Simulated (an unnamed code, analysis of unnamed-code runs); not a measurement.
# MgS2O7 (P-1), nudged elastic band: V_O hop (2.4 Å) (q = 0), part 3 of 4

Wanted: path and barrier of a jump of O in MgS2O7 (P-1) at charge 0. The case: V_O hop (2.4 Å), in a cell of 40 host atoms with 1 O taken out.

unnamed code; plane-wave PAW DFT, r2SCAN; nudged elastic band between two relaxed defect structures.

So far: The starting structure; Relaxation of the start point, charge 0; Relaxation of the end point, charge 0.

## (4) Nudged elastic band, charge 0

3 movable images are laid between the ends on a pair-potential path, which keeps atoms from colliding in the first guess. Each image feels the true force across the path and a spring force along it. The highest image is set to climb to the top of the path.

This step: plane-wave PAW DFT, r2SCAN; nudged elastic band between two relaxed defect structures.

q0.neb/input.yaml reads:

```yaml
crystal:
  lattice:
    - [2.98231534, 6.71506141, 0.00484048]
    - [-6.84051911, 6.70243075, -0.00247498]
    - [-0.68096731, -0.56105045, 8.19086911]
  atoms:
    - { symbol: Mg, position: [0.24969458, 0.25356502, 0.00686788] }
    - { symbol: Mg, position: [0.75062353, 0.74525666, -0.00202951] }
    - { symbol: Mg, position: [0.25149667, 0.76152219, 0.51662408] }
    - { symbol: Mg, position: [0.75087716, 0.24910051, 0.49623571] }
    - { symbol: S, position: [0.07109559, 0.57113448, 0.76171637] }
    - { symbol: S, position: [0.57515726, 0.07163782, 0.77189834] }
    - { symbol: S, position: [0.4299467, 0.92347065, 0.23187998] }
    - { symbol: S, position: [0.92820785, 0.43054349, 0.23773598] }
    - { symbol: S, position: [0.19066153, 0.06791063, 0.69014314] }
    - { symbol: S, position: [0.68977004, 0.55876715, 0.68233965] }
    - { symbol: S, position: [0.32126868, 0.44650733, 0.31642752] }
    - { symbol: S, position: [0.81478918, 0.9305114, 0.31061042] }
    - { symbol: O, position: [0.14311334, 0.41578005, 0.81404144] }
    - { symbol: O, position: [0.64160568, 0.91472445, 0.81841886] }
    - { symbol: O, position: [0.35740977, 0.08069335, 0.18777553] }
    - { symbol: O, position: [0.8559861, 0.58691692, 0.18125203] }
    - { symbol: O, position: [0.00673113, 0.67379471, 0.88946781] }
    - { symbol: O, position: [0.51009167, 0.1705187, 0.90260664] }
    - { symbol: O, position: [0.49094148, 0.82680602, 0.09880304] }
    - { symbol: O, position: [0.99393464, 0.33033714, 0.10640908] }
    - { symbol: O, position: [0.19692477, 0.61006965, 0.65985606] }
    - { symbol: O, position: [0.70291431, 0.11040192, 0.67330206] }
    - { symbol: O, position: [0.3065114, 0.87844456, 0.33100759] }
    - { symbol: O, position: [0.78759111, 0.39374273, 0.32570097] }
    - { symbol: O, position: [0.38084057, 0.1008253, 0.64076708] }
    - { symbol: O, position: [0.87752978, 0.59671721, 0.63239088] }
    - { symbol: O, position: [0.10558055, 0.40787299, 0.36832467] }
    - { symbol: O, position: [0.62531316, 0.8942195, 0.36067339] }
    - { symbol: O, position: [0.04678026, 0.15062301, 0.55991015] }
    - { symbol: O, position: [0.5420138, 0.64413298, 0.554155] }
    - { symbol: O, position: [0.45757664, 0.33985717, 0.44010693] }
    - { symbol: O, position: [0.96481644, 0.8351698, 0.43098073] }
    - { symbol: O, position: [0.24057119, 0.90746379, 0.6861431] }
    - { symbol: O, position: [0.74178849, 0.39954875, 0.67508661] }
    - { symbol: O, position: [0.76977538, 0.08798278, 0.32880377] }
    - { symbol: O, position: [0.15773785, 0.11904075, 0.85266046] }
    - { symbol: O, position: [0.65741597, 0.61070271, 0.84494258] }
    - { symbol: O, position: [0.34027284, 0.39339026, 0.14980949] }
    - { symbol: O, position: [0.83829235, 0.88838508, 0.14380535] }
basis:
  ecutwfc: 500
  xc_grid: 2
hamiltonian:
  xc: r2scan
kpoints:
  mp_grid: { grid: [1, 1, 1] }
scf:
  occupations: { method: fixed }
  max_iter: 80
output:
  forces: true
neb:
  images: 3
  f_tol: 0.05
  climbing: true
  initial_path: idpp
  max_iterations: 45
  order_check: false
  final_atoms:
    - { symbol: Mg, position: [0.23278658, 0.23969932, -0.00873277] }
    - { symbol: Mg, position: [0.75153848, 0.74810311, 0.0044474] }
    - { symbol: Mg, position: [0.25509994, 0.74592878, 0.49718389] }
[... 4 atom lines left out ...]
    - { symbol: S, position: [0.92719179, 0.43225206, 0.23975519] }
[... 2 atom lines left out ...]
    - { symbol: S, position: [0.32608016, 0.43505209, 0.30962929] }
[... 4 atom lines left out ...]
    - { symbol: O, position: [0.84772462, 0.58980827, 0.1893944] }
    - { symbol: O, position: [0.0121251, 0.67287622, 0.90366315] }
[... 2 atom lines left out ...]
    - { symbol: O, position: [1.00002884, 0.33944385, 0.1033632] }
[... 3 atom lines left out ...]
    - { symbol: O, position: [0.78749333, 0.38610686, 0.31861909] }
[... 2 atom lines left out ...]
    - { symbol: O, position: [0.10205959, 0.4066528, 0.37094671] }
[... 2 atom lines left out ...]
    - { symbol: O, position: [0.55533686, 0.64644104, 0.55905722] }
    - { symbol: O, position: [0.45378825, 0.354405, 0.45408908] }
[... 6 atom lines left out ...]
    - { symbol: O, position: [0.26792671, 0.59743807, 0.31961112] }
    - { symbol: O, position: [0.8376898, 0.89213846, 0.15046459] }
```

Command:

```sh
dft run input.yaml --threads 4 --pin off --max-ram 7536MiB --backend cpu --events-out ev --progress --plain --runs-dir out
```

Numbers of over 12 decimals in the logs are rounded to 6 here.

What it wrote:

```text
[...]
Warning: neb: disabling space-group detection — the band's intermediate images generally break the endpoint symmetry, so no spatial operation reduces the k-mesh or symmetrises the density, except that a semilocal band can use its path's symmetry ahead of [...]
[...]
parallel-image band execution: 3 concurrent image workers
NEB image 0
Crystal: 39 atoms, lattice volume = 540.017 Å³
Basis set: ecut = 500 eV, 13683 PW (Γ), exchange–correlation on 108×144×128 points (8 copies of the dense FFT grid, shifted against one another)
Bands: 164, of which v1, the nominal top of the filled ones, is band 125 counted from 1 (124 counted from 0)
Symmetry: 1 space group operations
k-points: 1
[...]
SCF iter   1: F=-30302.108688 eV  HF=-30301.770868 eV  |F-HF|=3.38e-1  |Δ(HF+E_count)|=         —  Δρ=9.38e-3  dr2=5.13e-1  dr2_τ=4.22e0  ethr=1.77e-3  ⟨swp⟩=5.0  Hψ=586  notcnv=0  defer=37
[...]
SCF iter   9: F=-30302.362009 eV  HF=-30302.362009 eV  |F-HF|=5.01e-8  |Δ(HF+E_count)|=   3.45e-7  Δρ=3.04e-6  dr2=5.01e-8  dr2_τ=4.34e-9  ethr=4.00e-11  ⟨swp⟩=4.0  Hψ=527  notcnv=0
SCF 1 converged in 9 iterations: F = -30302.362009 eV  dr2 = 5.01e-8
[...]
NSCF: frozen V_eff on 1 k-points
NEB image 4
SCF iter   1: F=-30302.158194 eV  HF=-30301.813312 eV  |F-HF|=3.45e-1  |Δ(HF+E_count)|=         —  Δρ=9.33e-3  dr2=5.03e-1  dr2_τ=4.22e0  ethr=1.77e-3  ⟨swp⟩=5.0  Hψ=589  notcnv=0  defer=37
[...]
SCF iter   9: F=-30302.407326 eV  HF=-30302.407326 eV  |F-HF|=1.12e-7  |Δ(HF+E_count)|=   7.50e-7  Δρ=4.00e-6  dr2=8.90e-8  dr2_τ=6.96e-9  ethr=4.00e-11  ⟨swp⟩=3.0  Hψ=643  notcnv=0
SCF 2 converged in 9 iterations: F = -30302.407326 eV  dr2 = 8.90e-8
[...]
NEB end point (image 0): max|allowed force component| = 6.116e-3 eV/Å (the criterion of neb.relax_end_points is 1.000e-2)
NEB end point (image 4): max|allowed force component| = 8.049e-3 eV/Å (the criterion of neb.relax_end_points is 1.000e-2)
NEB image 1
SCF iter   1: F=-30300.868366 eV  HF=-30300.602672 eV  |F-HF|=2.66e-1  |Δ(HF+E_count)|=         —  Δρ=9.77e-3  dr2=5.95e-1  dr2_τ=4.32e0  ethr=1.77e-3  ⟨swp⟩=5.0  Hψ=586  notcnv=0  defer=37
[...]
SCF iter   9: F=-30301.161962 eV  HF=-30301.161961 eV  |F-HF|=1.37e-7  |Δ(HF+E_count)|=   7.37e-7  Δρ=3.72e-6  dr2=9.03e-8  dr2_τ=7.64e-9  ethr=4.00e-11  ⟨swp⟩=3.0  Hψ=648  notcnv=0
SCF 3 converged in 9 iterations: F = -30301.161962 eV  dr2 = 9.03e-8
NEB image 2
SCF iter   1: F=-30296.690307 eV  HF=-30297.228434 eV  |F-HF|=5.38e-1  |Δ(HF+E_count)|=         —  Δρ=1.71e-2  dr2=1.58e0  dr2_τ=4.45e0  ethr=1.77e-3  ⟨swp⟩=5.0  Hψ=592  notcnv=0  defer=37
[...]
SCF iter  12: F=-30297.508265 eV  HF=-30297.508265 eV  |F-HF|=1.18e-8  |Δ(HF+E_count)|=   6.91e-8  Δρ=1.86e-6  dr2=1.93e-8  dr2_τ=2.67e-9  ethr=4.00e-11  ⟨swp⟩=5.0  Hψ=519  notcnv=0
SCF 4 converged in 12 iterations: F = -30297.508265 eV  dr2 = 1.93e-8
NEB image 3
SCF iter   1: F=-30300.925738 eV  HF=-30300.633282 eV  |F-HF|=2.92e-1  |Δ(HF+E_count)|=         —  Δρ=9.74e-3  dr2=5.71e-1  dr2_τ=4.32e0  ethr=1.77e-3  ⟨swp⟩=5.0  Hψ=586  notcnv=0  defer=37
[...]
SCF iter  10: F=-30301.205743 eV  HF=-30301.205743 eV  |F-HF|=8.72e-9  |Δ(HF+E_count)|=   1.83e-7  Δρ=3.17e-6  dr2=4.94e-8  dr2_τ=6.26e-9  ethr=4.00e-11  ⟨swp⟩=5.0  Hψ=528  notcnv=0
SCF 5 converged in 10 iterations: F = -30301.205743 eV  dr2 = 4.94e-8
NEB iter   1: max|band force component| = 4.763e0 eV/Å  barrier→ = 4.8537 eV  barrier← = 4.8991 eV  Δτ_max = 0.1914 Å  (49 SCF iters)
NEB image 1
[...]
iter 1 solved again at ethr=1.38e-4 eV; its pass at ethr=3.10e-3 eV (dr2=3.44e-1 eV) is discarded
[...]
SCF iter   9: F=-30301.803324 eV  HF=-30301.803324 eV  |F-HF|=4.81e-8  |Δ(HF+E_count)|=   5.38e-8  Δρ=2.36e-6  dr2=3.50e-8  dr2_τ=2.81e-9  ethr=4.00e-11  ⟨swp⟩=3.0  Hψ=643  notcnv=0
SCF 6 converged in 9 iterations: F = -30301.803324 eV  dr2 = 3.50e-8
NEB image 2
[...]
SCF iter  10: F=-30298.451103 eV  HF=-30298.451103 eV  |F-HF|=2.65e-8  |Δ(HF+E_count)|=   1.61e-8  Δρ=1.92e-6  dr2=2.25e-8  dr2_τ=1.80e-9  ethr=4.00e-11  ⟨swp⟩=3.0  Hψ=633  notcnv=0
SCF 7 converged in 10 iterations: F = -30298.451103 eV  dr2 = 2.25e-8
NEB image 3
[...]
SCF iter   9: F=-30301.854696 eV  HF=-30301.854696 eV  |F-HF|=6.43e-8  |Δ(HF+E_count)|=   9.33e-8  Δρ=2.34e-6  dr2=3.43e-8  dr2_τ=2.15e-9  ethr=4.00e-11  ⟨swp⟩=3.0  Hψ=634  notcnv=0
SCF 8 converged in 9 iterations: F = -30301.854696 eV  dr2 = 3.43e-8
NEB iter   2: max|band force component| = 3.975e0 eV/Å  barrier→ = 3.9109 eV  barrier← = 3.9562 eV  Δτ_max = 0.1954 Å  (28 SCF iters)
NEB image 1
[...]
SCF iter   9: F=-30301.843182 eV  HF=-30301.843182 eV  |F-HF|=1.38e-8  |Δ(HF+E_count)|=   6.59e-9  Δρ=1.47e-6  dr2=1.21e-8  dr2_τ=9.62e-10  ethr=4.00e-11  ⟨swp⟩=3.0  Hψ=634  notcnv=0
SCF 9 converged in 9 iterations: F = -30301.843182 eV  dr2 = 1.21e-8
NEB image 2
[...]
SCF iter  11: F=-30299.786781 eV  HF=-30299.786781 eV  |F-HF|=7.73e-9  |Δ(HF+E_count)|=   4.90e-9  Δρ=9.25e-7  dr2=5.35e-9  dr2_τ=5.08e-10  ethr=4.00e-11  ⟨swp⟩=4.0  Hψ=516  notcnv=0
SCF 10 converged in 11 iterations: F = -30299.786781 eV  dr2 = 5.35e-9
NEB image 3
[...]
SCF iter   9: F=-30301.816242 eV  HF=-30301.816242 eV  |F-HF|=1.71e-8  |Δ(HF+E_count)|=   2.44e-9  Δρ=1.74e-6  dr2=1.67e-8  dr2_τ=1.54e-9  ethr=4.00e-11  ⟨swp⟩=3.0  Hψ=634  notcnv=0
SCF 11 converged in 9 iterations: F = -30301.816242 eV  dr2 = 1.67e-8
NEB iter   3: max|band force component| = 1.895e0 eV/Å  barrier→ = 2.5752 eV  barrier← = 2.6205 eV  Δτ_max = 0.1986 Å  (29 SCF iters)
[... from here on, the SCF cycles and remarks between the steps are left out ...]
NEB iter   4: max|band force component| = 1.725e0 eV/Å  barrier→ = 1.9598 eV  barrier← = 2.0052 eV  Δτ_max = 0.0986 Å  (29 SCF iters)
NEB iter   5: max|band force component| = 1.419e0 eV/Å  barrier→ = 1.5330 eV  barrier← = 1.5783 eV  Δτ_max = 0.1009 Å  (27 SCF iters)
NEB iter   6: max|band force component| = 8.050e-1 eV/Å  barrier→ = 1.1592 eV  barrier← = 1.2045 eV  Δτ_max = 0.0752 Å  (28 SCF iters)
NEB iter   7: max|band force component| = 7.423e-1 eV/Å  barrier→ = 1.0778 eV  barrier← = 1.1231 eV  CI = image 2  Δτ_max = 0.0997 Å  (27 SCF iters)
NEB iter   8: max|band force component| = 1.211e0 eV/Å  barrier→ = 1.0271 eV  barrier← = 1.0725 eV  CI = image 2  Δτ_max = 0.1987 Å  (26 SCF iters)
[...]
NEB iter  20: max|band force component| = 2.651e-1 eV/Å  barrier→ = 1.9045 eV  barrier← = 1.9498 eV  CI = image 2  Δτ_max = 0.0579 Å  (28 SCF iters)
NEB iter  21: max|band force component| = 2.960e-1 eV/Å  barrier→ = 1.8816 eV  barrier← = 1.9269 eV  CI = image 2  Δτ_max = 0.0287 Å  (26 SCF iters)
NEB iter  22: max|band force component| = 2.794e-1 eV/Å  barrier→ = 1.8725 eV  barrier← = 1.9178 eV  CI = image 2  Δτ_max = 0.0287 Å  (25 SCF iters)
NEB iter  23: max|band force component| = 2.758e-1 eV/Å  barrier→ = 1.8637 eV  barrier← = 1.9090 eV  CI = image 2  Δτ_max = 0.0575 Å  (24 SCF iters)
NEB iter  24: max|band force component| = 2.614e-1 eV/Å  barrier→ = 1.8473 eV  barrier← = 1.8927 eV  CI = image 2  Δτ_max = 0.1147 Å  (25 SCF iters)
NEB iter  25: max|band force component| = 2.357e-1 eV/Å  barrier→ = 1.8169 eV  barrier← = 1.8622 eV  CI = image 2  Δτ_max = 0.1248 Å  (27 SCF iters)
NEB iter  26: max|band force component| = 1.674e-1 eV/Å  barrier→ = 1.7862 eV  barrier← = 1.8315 eV  CI = image 2  Δτ_max = 0.1037 Å  (27 SCF iters)
NEB iter  27: max|band force component| = 1.930e-1 eV/Å  barrier→ = 1.7761 eV  barrier← = 1.8214 eV  CI = image 2  Δτ_max = 0.1980 Å  (27 SCF iters)
NEB iter  28: max|band force component| = 4.023e-1 eV/Å  barrier→ = 1.7923 eV  barrier← = 1.8376 eV  CI = image 2  Δτ_max = 0.0999 Å  (27 SCF iters)
NEB iter  29: max|band force component| = 1.950e-1 eV/Å  barrier→ = 1.7679 eV  barrier← = 1.8132 eV  CI = image 2  Δτ_max = 0.0607 Å  (26 SCF iters)
NEB iter  30: max|band force component| = 1.122e-1 eV/Å  barrier→ = 1.7653 eV  barrier← = 1.8106 eV  CI = image 2  Δτ_max = 0.0746 Å  (26 SCF iters)
NEB image 1
[...]
SCF iter   7: F=-30301.691094 eV  HF=-30301.691094 eV  |F-HF|=1.13e-8  |Δ(HF+E_count)|=   4.38e-9  Δρ=3.30e-6  dr2=6.22e-8  dr2_τ=3.08e-9  ethr=4.00e-11  ⟨swp⟩=3.0  Hψ=633  notcnv=0
SCF 93 converged in 7 iterations: F = -30301.691094 eV  dr2 = 6.22e-8
NEB image 2
[...]
SCF iter   9: F=-30300.600160 eV  HF=-30300.600160 eV  |F-HF|=8.83e-9  |Δ(HF+E_count)|=   3.23e-8  Δρ=1.32e-6  dr2=9.92e-9  dr2_τ=1.12e-9  ethr=4.00e-11  ⟨swp⟩=4.0  Hψ=514  notcnv=0
SCF 94 converged in 9 iterations: F = -30300.600160 eV  dr2 = 9.92e-9
NEB image 3
[...]
SCF iter   9: F=-30301.746122 eV  HF=-30301.746122 eV  |F-HF|=2.32e-8  |Δ(HF+E_count)|=   1.14e-7  Δρ=2.08e-6  dr2=2.41e-8  dr2_τ=2.51e-9  ethr=4.00e-11  ⟨swp⟩=4.0  Hψ=524  notcnv=0
SCF 95 converged in 9 iterations: F = -30301.746122 eV  dr2 = 2.41e-8
NEB image 1
[...]
NEB image 3
[...]
NEB image 2
[...]
the band table was solved once a step of the walk had ended and its energy, with any forces and stress, was formed, with the checks that follow a solve (826 applications of the Hamiltonian). They found nothing against the state; [...]
NEB iter  31: max|band force component| = 4.738e-2 eV/Å  barrier→ = 1.7618 eV  barrier← = 1.8072 eV  CI = image 2  Δτ_max = 0.0000 Å  (25 SCF iters)
NEB image 2
[...]
SCF iter   2: F=-30300.600160 eV  HF=-30300.600160 eV  |F-HF|=6.05e-9  |Δ(HF+E_count)|=   5.59e-9  Δρ=5.96e-7  dr2=3.15e-9  dr2_τ=2.25e-10  ethr=3.96e-12  ⟨swp⟩=3.0  Hψ=402  notcnv=0
SCF 96 converged in 2 iterations: F = -30300.600160 eV  dr2 = 3.15e-9
[...]
SCF converged after 2 iterations
Free energy (F): -30300.600160 eV
[...]
Internal energy: -30300.600160 eV  (E = F + TS)
E sigma→0 (E₀):  -30300.600160 eV
Fermi energy:    2.537990 eV
[...]
--- Forces (eV/Å), atoms counted from 1 ---
  atom   1  Mg    -0.01598367    -0.00766076     0.00942453
  atom   2  Mg     0.01217447    -0.00559644     0.00336255
  atom   3  Mg     0.01476960    -0.01007062     0.00168207
  [... 4 atoms left out ...]
  atom   8  S     -0.02902872     0.03999551     0.00516853
  [... 2 atoms left out ...]
  atom  11  S     -0.02267005    -0.00588860     0.02704286
  [... 4 atoms left out ...]
  atom  16  O      0.00836586    -0.02575208    -0.00443365
  [... 3 atoms left out ...]
  atom  20  O      0.02310669    -0.03315027    -0.03900175
  [... 3 atoms left out ...]
  atom  24  O      0.00864390     0.00189497    -0.00057546
  [... 2 atoms left out ...]
  atom  27  O      0.01650842     0.01128325     0.00049537
  [... 3 atoms left out ...]
  atom  31  O      0.02678252     0.01600794     0.00691943
  [... 6 atoms left out ...]
  atom  38  O      0.00708832     0.01160533    -0.01422064
  [... 1 atom left out ...]
  max |Σ_I F_I| component: 2.49e-3 eV/Å
--- Band table (eV) ---
[...]
this run last wrote the band of iteration 31 to <dir>
--- NEB band (5 images, 31 band iterations, 849 SCF iterations) ---
  forward barrier  = 1.761849 eV
  backward barrier = 1.807166 eV
  climbing image's point = of an order that was not read
  energies are F+E_penalty+E_count in eV, relative to image 0
  image     s (Å)  Δ vs image 0  max|band force component| (eV/Å)
      0    0.0000      0.000000                                 —
      1    1.3970      0.670915                          4.738e-2
  *   2    2.7941      1.761849                          3.958e-2
      3    4.0169      0.615887                          4.624e-2
      4    5.2396     -0.045317                                 —
  climbing-image geometry (image 2):
  cell:  # Å, volume = 540.0167 Å³
    - [2.98231534, 6.71506141, 0.00484048]
    - [-6.84051911, 6.70243075, -0.00247498]
    - [-0.68096731, -0.56105045, 8.19086911]
  atoms:
    - { symbol: Mg, position: [0.234512, 0.236556, -0.002915] }
    - { symbol: Mg, position: [0.743298, 0.731628, 0.009679] }
    - { symbol: Mg, position: [0.242124, 0.761258, 0.522513] }
    - { symbol: Mg, position: [0.763073, 0.248396, 0.482834] }
    - { symbol: S, position: [0.066385, 0.568776, 0.771039] }
    - { symbol: S, position: [0.571407, 0.070567, 0.776048] }
    - { symbol: S, position: [0.418239, 0.921792, 0.232249] }
    - { symbol: S, position: [0.940146, 0.435288, 0.263291] }
    - { symbol: S, position: [0.188461, 0.058238, 0.689300] }
    - { symbol: S, position: [0.686535, 0.557594, 0.682777] }
    - { symbol: S, position: [0.350177, 0.474564, 0.273740] }
    - { symbol: S, position: [0.803660, 0.924476, 0.314506] }
    - { symbol: O, position: [0.141532, 0.410509, 0.811441] }
    - { symbol: O, position: [0.648614, 0.912854, 0.818040] }
    - { symbol: O, position: [0.344734, 0.081064, 0.195791] }
    - { symbol: O, position: [0.821861, 0.588868, 0.201505] }
    - { symbol: O, position: [0.005257, 0.660835, 0.908126] }
    - { symbol: O, position: [0.500237, 0.163438, 0.911307] }
    - { symbol: O, position: [0.475475, 0.834943, 0.091696] }
    - { symbol: O, position: [1.065964, 0.366170, 0.131952] }
    - { symbol: O, position: [0.189910, 0.615141, 0.673756] }
    - { symbol: O, position: [0.686020, 0.123554, 0.676974] }
    - { symbol: O, position: [0.295548, 0.872730, 0.328541] }
    - { symbol: O, position: [0.814787, 0.347322, 0.286615] }
    - { symbol: O, position: [0.373250, 0.098831, 0.646056] }
    - { symbol: O, position: [0.867985, 0.606411, 0.644251] }
    - { symbol: O, position: [0.060153, 0.435599, 0.413237] }
    - { symbol: O, position: [0.614296, 0.886037, 0.361285] }
    - { symbol: O, position: [0.048283, 0.129517, 0.552687] }
    - { symbol: O, position: [0.535813, 0.644310, 0.556932] }
    - { symbol: O, position: [0.470247, 0.365348, 0.400886] }
    - { symbol: O, position: [0.954174, 0.832857, 0.437172] }
    - { symbol: O, position: [0.250475, 0.896920, 0.695448] }
    - { symbol: O, position: [0.747036, 0.398761, 0.662726] }
    - { symbol: O, position: [0.750570, 0.082609, 0.332406] }
    - { symbol: O, position: [0.137211, 0.114960, 0.847269] }
    - { symbol: O, position: [0.650206, 0.599180, 0.848309] }
    - { symbol: O, position: [0.440065, 0.558913, 0.186617] }
    - { symbol: O, position: [0.831527, 0.882041, 0.148415] }
```

Wall time 10 min (4 threads of Arm Neoverse V2, shared host); peak memory 1.8 GiB.

In the SCF lines HF is the Harris–Foulkes energy and dr2 the Hartree energy of the density residual, in eV; the loop may stop once dr2 is under the threshold and the program's other checks hold. Hψ counts applications of the Hamiltonian.

Images along the path:

| image | path (Å) | energy (eV) | O38: x, y, z (Å) |
| --- | --- | --- | --- |
| 0 | 0.000 | 0.0000 | -1.778, 4.838, 1.228 |
| 1 | 1.397 | 0.6709 | -2.371, 5.538, 1.263 |
| 2 | 2.794 | 1.7618 | -2.638, 6.596, 1.529 |
| 3 | 4.017 | 0.6159 | -3.197, 6.122, 2.111 |
| 4 | 5.240 | -0.0453 | -3.505, 5.624, 2.618 |

Numbers from this step:

```yaml
free_energy: -30300.6002 eV
barrier_forward: 1.762 eV
barrier_backward: 1.807 eV
end_less_start: -0.04532 eV
hop_length: 2.352 Å
```

Track of the atom that was set to move:

| image | x (Å) | y (Å) | z (Å) | nearest neighbour | distance (Å) |
| --- | --- | --- | --- | --- | --- |
| 0 | -1.778 | 4.838 | 1.228 | S | 1.471 |
| 1 | -2.371 | 5.538 | 1.263 | S | 1.442 |
| 2 | -2.638 | 6.596 | 1.529 | S | 1.433 |
| 3 | -3.197 | 6.122 | 2.111 | S | 1.448 |
| 4 | -3.505 | 5.624 | 2.618 | S | 1.467 |

The band met its tolerance of 0.05 eV/Å after 31 iterations, with image 2 on top (the start counts as 0). O38, which moves farthest between the ends, has 1 S at 1.47 Å nearest at the start and 1 S at 1.43 Å at the top. In at least one step between neighbouring images a covalent bond changes partner or an atom goes far. The images sample such a step coarsely, so the top may lie higher.

(Part 3 of 4 ends here.)

[Logs are printed without paths, hosts, clocks, repeated set-up lines and the standing remarks that a program may print on its own settings, such as how far it seeks lower states.]

[Hosts, paths, dates, database ids (printed as entryN), source tags and the programs' standing remarks are cut or masked in the printed files.]
